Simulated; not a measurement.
**What do other settings change for liquid aqueous FeCl2 at 298 K (168 atoms)?**

Density of this cell: 1.10 g/cm³. The cell holds 168 atoms: 55 O, 110 H, 1 Fe and 2 Cl. Its edges and angles: a = 11.886 Å, b = 11.886 Å, c = 11.886 Å, α = 90.0°, β = 90.0°, γ = 90.0°. 55 H2O, 1 Fe2+, 2 Cl- placed at random, at 1.1 g/cm³; overlaps pushed apart, then 10 ps at 398 K with divalent ions of Li, Roberts, Chakravorty and Merz (J. Chem. Theory Comput. 9, 2733 (2013)); Joung-Cheatham ions (J. Phys. Chem. B 112, 9020 (2008)); SPC/E water (Berendsen, Grigera and Straatsma, J. Phys. Chem. 91, 6269 (1987)). Snapshot after 20 ps at 298 K and fixed volume.

Geometry: as in the input.

Reference run: Kohn-Sham DFT, PBE, PAW (set soft_2), plane waves, cutoff 420 eV, Γ point, fermi-dirac smearing of 0.05 eV, spin polarised, started with a moment on one atom, ending at 4.0 μB in the cell.

| Item | Value |
| --- | --- |
| r.m.s. force component | 0.5331 eV/Å |
| pressure | -1.35 GPa |
| gap (highest filled to lowest empty level) | 0.3647 eV |
| SCF cycles | 29 |
| time | 35 s on 4 threads of AMD EPYC 9R45, shared host |

Variants, in no order:
A. cutoff 250 eV
B. dispersion D4
C. functional revPBE

Q: Order the variants from the smallest to the largest r.m.s. change of the forces.

B, C, A.

```tsv
variant	Δ force, r.m.s. (meV/Å)	share of r.m.s. force (%)
B. dispersion D4	5.71	1.07
C. functional revPBE	62.4	11.7
A. cutoff 250 eV	133	25.0
```

In the spin-polarised runs the search for a state of lower energy was switched off. The run was spin polarised, started with a moment on one atom, ending at 4.0 μB in the cell; that starting order needn't be the real material's, and it bears on forces, charges and levels. Without a Hubbard term or exact exchange, open shells on Fe are likely too delocalised.

[Logs are printed without paths, hosts, clocks, repeated set-up lines and the standing remarks that a program may print on its own settings, such as how far it seeks lower states.]

[Hosts, paths, dates, database ids (printed as entryN), source tags and the programs' standing remarks are cut or masked in the printed files.]
